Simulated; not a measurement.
# Doping TiC (Fm-3m) with electrons and holes, part 4 of 7

How do λ and ρ of TiC (Fm-3m) move with the band filling?

DFT PBE, scalar-relativistic, plane waves, PAW; PAW set soft_1.

So far, coupling constant λ: step 3 (electron–phonon run: q 4×4×4, k 12×12×12, scattering …) 0.207; step 4 (added electrons per cell -0.1) 0.174; step 5 (added electrons per cell 0.1) 0.264. Also resistivity at 300 K (μΩ cm): step 3 14.3; step 4 9.90; step 5 14.0. The relaxed cell has a = 4.333 Å (conventional setting).

## 6. Electron–phonon run: 0.2 holes added a cell on a uniform background

Added charge moves the Fermi level through the bands.

Contents of input.yaml:

```yaml
crystal:
  lattice:
    - [0.0, 2.1662575828, 2.1662575828]
    - [2.1662575828, 0.0, 2.1662575828]
    - [2.1662575828, 2.1662575828, 0.0]
  atoms:
    - { symbol: Ti, position: [0.0, 0.0, 0.0] }
    - { symbol: C, position: [0.5, 0.5, 0.5] }
total_charge: 0.2
kpoints:
  mp_grid: { grid: [12, 12, 12] }
hamiltonian:
  xc: pbe
  pseudopotentials: { kind: paw, paw: { folder: soft_1 } }
scf:
  occupations: { method: methfessel_paxton, width: 0.2 }
output:
  eigenvalues: true
phonons:
  method: dfpt
  qmesh: [4, 4, 4]
  temperatures: { t_max: 1000, t_step: 50 }
  qpath:
    path:
      - [[0.0, 0.0, 0.0], [0.5, 0.0, 0.5], [0.625, 0.25, 0.625]]
      - [[0.375, 0.375, 0.75], [0.0, 0.0, 0.0], [0.5, 0.5, 0.5], [0.5, 0.25, 0.75], [0.5, 0.0, 0.5]]
    npoints: 10
  electrical_resistivity:
    mesh: [16, 16, 16]
    temperatures: [50.0, 80.0, 100.0, 150.0, 200.0, 273.0, 300.0, 400.0, 500.0, 600.0]
  superconductivity: { mesh: [16, 16, 16], eliashberg_equations: false }
```

The run is started by

```console
> dft run input.yaml --threads 8 --pin off --max-ram 20480MiB --backend cpu --events-out ev --progress --plain --runs-dir out
```

Numbers of over 12 decimals in the logs are rounded to 6 here.

What it wrote:

```text
[...]
Crystal: 2 atoms, lattice volume = 20.331 Å³
Basis set: ecut = 420 eV, 411 PW (Γ), exchange–correlation on 48×48×48 points (8 copies of the dense FFT grid, shifted against one another)
Bands: 12, of which v1, the nominal top of the filled ones, is band 8 counted from 1 (7 counted from 0)
Symmetry: 48 space group operations
k-points: 72 of 1728
[...]
SCF iter   1: F=—  HF=-2755.637163 eV  |F-HF|=—  |Δ(HF+E_count)|=         —  Δρ=1.02e-1  dr2=2.81e0  ethr=3.10e-3  ⟨swp⟩=4.2  Hψ=4043  notcnv=0
[...]
SCF iter   9: F=-2755.132496 eV  HF=-2755.132496 eV  |F-HF|=9.09e-13  |Δ(HF+E_count)|=  1.46e-11  S|Δr|=    0.00e0  Δρ=6.21e-8  dr2=5.23e-13  ethr=1.00e-12  ⟨swp⟩=5.2  Hψ=3087  notcnv=0
SCF 1 converged in 9 iterations: F = -2755.132496 eV  dr2 = 5.23e-13
[...]
SCF iter   1: F=—  HF=-2755.637163 eV  |F-HF|=—  |Δ(HF+E_count)|=         —  Δρ=1.02e-1  dr2=2.81e0  ethr=3.10e-3  ⟨swp⟩=4.2  Hψ=4043  notcnv=0
[...]
SCF iter   9: F=-2755.132496 eV  HF=-2755.132496 eV  |F-HF|=0.00e0  |Δ(HF+E_count)|=  1.55e-11  S|Δr|=    0.00e0  Δρ=6.20e-8  dr2=5.17e-13  ethr=1.00e-12  ⟨swp⟩=2.8  Hψ=1790  notcnv=0
SCF 2 converged in 9 iterations: F = -2755.132496 eV  dr2 = 5.17e-13
[...]
SCF converged after 9 iterations
[...]
Free energy (F): -2755.132496 eV
[...]
Internal energy: -2755.131633 eV  (E = F + TS)
E sigma→0 (E₀):  -2755.132280 eV
Entropy (-TS):   -0.000863 eV (-0.432 meV/atom)
Fermi energy:    14.054077 eV
[...]
--- Band table (eV; the first three rows and the last of 72) ---
  k-point 0: bands = [... 4 lower, 2.2589, 15.3227, 15.3227, 15.3227, 16.2627, 16.2627, 16.2627, 16.3090]
  k-point 1: bands = [... 4 lower, 2.4141, 14.6083, 14.8581, 14.8581, 15.6245, 15.6245, 16.6276, 17.6360]
  k-point 2: bands = [... 4 lower, 2.8623, 13.3265, 13.8036, 13.8036, 15.9021, 15.9021, 17.0432, 19.0479]
  k-point 71: bands = [... 4 lower, 5.0824, 11.5126, 11.5126, 11.9139, 17.3874, 17.3874, 18.1032, 19.6617]
[...]
ASR residual: 3.169e-5 → 0.000e0 eV/Å²; symmetrization residual: 2.645e-8 eV/Å²
  ASR residual per site (eV/Å²): 1.25e-5 3.17e-5
  Γ frequencies (cm⁻¹): 0.00 0.00 0.00 474.84 474.84 474.84
--- Phonons (arbitrary-q DFPT): 8 irreducible q on the 4×4×4 mesh ---
[...]
interpolated dispersion: 62 rows × 6 modes
[...]
--- Electrical resistivity: potentials and phonons of a 4×4×4 supercell ---
[...]
at the Fermi level of each mesh (of a tensor a third of its trace):
[...]
16×16×16                     0.2269              4.9942    0.2280    0.2407          52.521
          8×8×8                     0.1822              4.3589    0.1906    0.1969          54.963
          4×4×4                     1.1657              2.8393    0.9345    1.2986          54.024
  resistivity on the deck's mesh, µΩ·cm:
[...]
50.00     2.1491e-2              no     2.1491e-2     2.1491e-2     2.1491e-2       3.3999e-2         3.4668e-2
     80.00     1.4220e-1              no     1.4220e-1     1.4220e-1     1.4220e-1       2.1392e-1         1.7345e-1
    100.00     3.2763e-1              no     3.2763e-1     3.2763e-1     3.2763e-1       4.6834e-1         3.7122e-1
    150.00      1.2592e0              no      1.2592e0      1.2592e0      1.2592e0        1.6312e0          1.3217e0
    200.00      2.8304e0             yes      2.8304e0      2.8304e0      2.8304e0        3.3965e0          2.8867e0
    273.00      5.8426e0              no      5.8426e0      5.8426e0      5.8426e0        6.4887e0          5.8355e0
    300.00      7.0556e0              no      7.0556e0      7.0556e0      7.0556e0        7.6898e0          7.0128e0
    400.00      1.1621e1              no      1.1621e1      1.1621e1      1.1621e1        1.2170e1          1.1427e1
    500.00      1.6092e1              no      1.6092e1      1.6092e1      1.6092e1        1.6594e1          1.5748e1
    600.00      2.0444e1              no      2.0444e1      2.0444e1      2.0444e1        2.0956e1          1.9963e1
[...]
vibrations of 64 cells: unjudged by the run; compare a larger repeat
[...]
--- Superconductivity: potentials and phonons of a 4×4×4 supercell ---
[...]
mesh         λ    ħω_log (meV)  μ* declared at (meV)
       16×16×16    0.2280          52.521               59.379
          8×8×8    0.1906          54.963               60.716
          4×4×4    0.9345          54.024               59.422
  λ by the species' shares of the modes' patterns: Ti 0.0924, C 0.1356
[...]
0.08      0.044         0.045             -             -             -             -              -
      0.10      0.007         0.007             -             -             -             -              -
      0.12      0.000         0.000             -             -             -             -              -
      0.13      0.000         0.000             -             -             -             -              -
      0.14      0.000         0.000             -             -             -             -              -
      0.16      0.000         0.000             -             -             -             -              -
      0.20          -             -             -             -             -             -              -
[...]
vibrations of 64 cells: unjudged by the run; compare a larger repeat
[...]
```

Wall time 1.9 min (8 threads of AMD EPYC 9B14 (Zen 4), shared host); peak memory 4.2 GiB.

Numbers from this step:

| Quantity | Value |
| --- | --- |
| zero point energy | 0.1623 eV/cell |
| highest frequency, solved or plainly interpolated | 704.2 cm⁻¹ |
| Debye temperature (second moment) | 858 K |
| resistivity at 300 K | 7.056 μΩ cm |
| coupling constant λ | 0.228 |
| density of states at the Fermi level | 0.2269 states/eV a spin and cell |
| log mean phonon energy ħω_log | 52.52 meV |
| transport coupling constant λ_tr | 0.2407, 0.2407, 0.2407 (xx, yy, zz) |
| Drude plasma energy | 4.994, 4.994, 4.994 eV (xx, yy, zz) |
| resistivity times mean free path | 13.4, 13.4, 13.4 × 10⁻¹⁶ Ω m² (xx, yy, zz) |
| second-moment phonon energy ħω₂ | 59.38 meV |
| coupling λ by branch | 0.026, 0.0272, 0.034, 0.0363, 0.0502, 0.0543 (branches by rank of frequency) |

Resistivity, by row:

```
T (K)  ρ_xx (μΩ cm)     ρ_yy     ρ_zz  ρ by Ziman's lowest order, mean  ρ by relaxation times, mean  within 2 % of the coarser mesh
   50       0.02149  0.02149  0.02149                            0.034                      0.03467                              no
   80        0.1422   0.1422   0.1422                           0.2139                       0.1734                              no
  100        0.3276   0.3276   0.3276                           0.4683                       0.3712                              no
  150         1.259    1.259    1.259                            1.631                        1.322                              no
  200          2.83     2.83     2.83                            3.397                        2.887                             yes
  273         5.843    5.843    5.843                            6.489                        5.835                              no
  300         7.056    7.056    7.056                             7.69                        7.013                              no
  400         11.62    11.62    11.62                            12.17                        11.43                              no
  500         16.09    16.09    16.09                            16.59                        15.75                              no
  600         20.44    20.44    20.44                            20.96                        19.96                              no
```

By its own test the run is not converged in the mesh. λ = 0.228 and 7.06 μΩ cm at 300 K, against 0.207 and 14.3 in the neutral cell (+9.9 % and -50.5 %). By the run's own test λ moves by 16 % between its two finest scattering meshes.

## 7. Resistivity: 0.2 electrons added a cell on a uniform background

Added charge moves the Fermi level through the bands.

input.yaml, as its differences from that of step 6:

```diff
@@ -8,3 +8,3 @@
     - { symbol: C, position: [0.5, 0.5, 0.5] }
-total_charge: 0.2
+total_charge: -0.2
 kpoints:
```

What it wrote:

```text
[...]
Crystal: 2 atoms, lattice volume = 20.331 Å³
Basis set: ecut = 420 eV, 411 PW (Γ), exchange–correlation on 48×48×48 points (8 copies of the dense FFT grid, shifted against one another)
Bands: 13, of which v1, the nominal top of the filled ones, is band 8 counted from 1 (7 counted from 0)
Symmetry: 48 space group operations
k-points: 72 of 1728
[...]
SCF iter   1: F=—  HF=-2751.026196 eV  |F-HF|=—  |Δ(HF+E_count)|=         —  Δρ=1.76e-1  dr2=8.07e0  ethr=3.10e-3  ⟨swp⟩=4.3  Hψ=4362  notcnv=0
[...]
SCF iter   4: F=—  HF=-2749.289555 eV  |F-HF|=—  |Δ(HF+E_count)|=   1.48e-2  S|Δr|=    0.00e0  Δρ=2.32e-3  dr2=7.79e-4  ethr=4.80e-4  ⟨swp⟩=4.7  Hψ=7210  notcnv=0
automatic band count: the SCF goes on with 17 bands, as 13 were too few: they end inside the smearing window of the response
SCF iter   5: F=—  HF=-2749.289736 eV  |F-HF|=—  |Δ(HF+E_count)|=   1.80e-4  S|Δr|=    0.00e0  Δρ=7.88e-4  dr2=1.19e-4  ethr=4.81e-6  ⟨swp⟩=1.9  Hψ=2275  notcnv=0
[...]
SCF iter  10: F=-2749.289730 eV  HF=-2749.289730 eV  |F-HF|=9.09e-13  |Δ(HF+E_count)|=  7.82e-11  S|Δr|=    0.00e0  Δρ=4.47e-8  dr2=3.39e-13  ethr=1.00e-12  ⟨swp⟩=5.2  Hψ=5536  notcnv=0
SCF 1 converged in 10 iterations: F = -2749.289730 eV  dr2 = 3.39e-13
[...]
Bands: 17, of which v1, the nominal top of the filled ones, is band 8 counted from 1 (7 counted from 0)
SCF iter   1: F=—  HF=-2751.026170 eV  |F-HF|=—  |Δ(HF+E_count)|=         —  Δρ=1.75e-1  dr2=8.06e0  ethr=3.10e-3  ⟨swp⟩=4.7  Hψ=5668  notcnv=0
[...]
SCF iter   9: F=-2749.289730 eV  HF=-2749.289730 eV  |F-HF|=0.00e0  |Δ(HF+E_count)|=  9.09e-13  S|Δr|=    0.00e0  Δρ=4.74e-8  dr2=4.81e-13  ethr=1.00e-12  ⟨swp⟩=2.0  Hψ=2077  notcnv=0
SCF 2 converged in 9 iterations: F = -2749.289730 eV  dr2 = 4.81e-13
[...]
SCF converged after 10 iterations
[...]
Free energy (F): -2749.289730 eV
[...]
Internal energy: -2749.289333 eV  (E = F + TS)
E sigma→0 (E₀):  -2749.289631 eV
Entropy (-TS):   -0.000397 eV (-0.198 meV/atom)
Fermi energy:    15.198440 eV
[...]
--- Band table (eV; the first three rows and the last of 72) ---
  k-point 0: bands = [... 4 lower, 2.1692, 15.3194, 15.3194, 15.3194, 16.2976, 16.2976, 16.2976, 16.3862, ... 5 higher]
  k-point 1: bands = [... 4 lower, 2.3271, 14.5946, 14.8773, 14.8773, 15.6486, 15.6486, 16.6610, 17.7079, ... 5 higher]
  k-point 2: bands = [... 4 lower, 2.7830, 13.2896, 13.8215, 13.8215, 15.9268, 15.9268, 17.0736, 19.1398, ... 5 higher]
  k-point 71: bands = [... 4 lower, 5.0810, 11.4225, 11.4225, 11.8958, 17.4391, 17.4391, 18.2072, 19.8127, ... 5 higher]
[...]
ASR residual: 1.218e-5 → 0.000e0 eV/Å²; symmetrization residual: 1.265e-7 eV/Å²
  ASR residual per site (eV/Å²): 1.15e-5 1.22e-5
  Γ frequencies (cm⁻¹): 0.00 0.00 0.00 543.44 543.44 543.44
--- Phonons (arbitrary-q DFPT): 8 irreducible q on the 4×4×4 mesh ---
[...]
interpolated dispersion: 62 rows × 6 modes
[...]
--- Electrical resistivity: potentials and phonons of a 4×4×4 supercell ---
[...]
at the Fermi level of each mesh (of a tensor a third of its trace):
[...]
16×16×16                     0.2261              4.8217    0.3377    0.4031          45.683
          8×8×8                     0.2086              4.3579    0.3027    0.3526          46.292
          4×4×4                     0.1416              3.5280    0.1750    0.1913          45.790
  resistivity on the deck's mesh, µΩ·cm:
[...]
50.00     5.4993e-2              no     5.4993e-2     5.4993e-2     5.4993e-2       1.2347e-1         6.0551e-2
     80.00     4.5835e-1             yes     4.5835e-1     4.5835e-1     4.5835e-1       7.5456e-1         4.3468e-1
    100.00      1.0283e0             yes      1.0283e0      1.0283e0      1.0283e0        1.4734e0         9.2650e-1
    150.00      3.3377e0              no      3.3377e0      3.3377e0      3.3377e0        4.0694e0          2.8749e0
    200.00      6.5378e0              no      6.5378e0      6.5378e0      6.5378e0        7.4540e0          5.5876e0
    273.00      1.2061e1              no      1.2061e1      1.2061e1      1.2061e1        1.3018e1          1.0273e1
    300.00      1.4205e1              no      1.4205e1      1.4205e1      1.4205e1        1.5137e1          1.2091e1
    400.00      2.2143e1              no      2.2143e1      2.2143e1      2.2143e1        2.2972e1          1.8828e1
    500.00      2.9848e1              no      2.9848e1      2.9848e1      2.9848e1        3.0660e1          2.5387e1
    600.00      3.7311e1              no      3.7311e1      3.7311e1      3.7311e1        3.8205e1          3.1758e1
[...]
vibrations of 64 cells: unjudged by the run; compare a larger repeat
[...]
--- Superconductivity: potentials and phonons of a 4×4×4 supercell ---
[...]
mesh         λ    ħω_log (meV)  μ* declared at (meV)
       16×16×16    0.3377          45.683               54.518
          8×8×8    0.3027          46.292               54.810
          4×4×4    0.1750          45.790               53.707
  λ by the species' shares of the modes' patterns: Ti 0.1773, C 0.1605
[...]
0.08      1.374         1.392             -             -             -             -              -
      0.10      0.721         0.730             -             -             -             -              -
      0.12      0.322         0.326             -             -             -             -              -
      0.13      0.199         0.201             -             -             -             -              -
      0.14      0.114         0.115             -             -             -             -              -
      0.16      0.029         0.029             -             -             -             -              -
      0.20      0.000         0.000             -             -             -             -              -
[...]
vibrations of 64 cells: unjudged by the run; compare a larger repeat
[...]
```

It took 87 s on 8 threads; peak memory 3.2 GiB; 10 min of CPU time.

This step gave:

```yaml
zero_point_energy: 0.1613 eV/cell
highest_frequency_solved_or_plainly_interpolated: 717.4 cm⁻¹
debye_temperature_second_moment: 861 K
resistivity_at_300_k: 14.21 μΩ cm
coupling_constant_lambda: 0.3377
density_of_states_at_the_fermi_level: 0.2261 states/eV a spin and cell
log_mean_phonon_energy_omega_log: 45.68 meV
transport_coupling_constant_lambda_tr: 0.4031, 0.4031, 0.4031 (xx, yy, zz)
drude_plasma_energy: 4.822, 4.822, 4.822 eV (xx, yy, zz)
resistivity_times_mean_free_path: 13.59, 13.59, 13.59 × 10⁻¹⁶ Ω m² (xx, yy, zz)
second_moment_phonon_energy_omega: 54.52 meV
coupling_lambda_by_branch: 0.0774, 0.045, 0.0555, 0.0396, 0.0637, 0.0564 (branches by rank of frequency)
```

Phonon-limited, linearised Boltzmann equation on a 16x16x16 mesh. The resistivity, along x by temperature:

```
temperature (K)  resistivity, along x (μΩ cm)
             50                        0.0550
             80                         0.458
            100                          1.03
            150                          3.34
            200                          6.54
            273                          12.1
            300                          14.2
            400                          22.1
            500                          29.9
            600                          37.3
```

By its own test the run is not converged in the mesh. λ = 0.338 and 14.2 μΩ cm at 300 K, against 0.207 and 14.3 in the neutral cell (+62.8 % and -0.4 %). By the run's own test λ moves by 10 % between its two finest scattering meshes.

(Part 4 of 7 ends here.)

[Logs are printed without paths, hosts, clocks, repeated set-up lines and the standing remarks that a program may print on its own settings, such as how far it seeks lower states.]

[Hosts, paths, dates, database ids (printed as entryN), source tags and the programs' standing remarks are cut or masked in the printed files.]
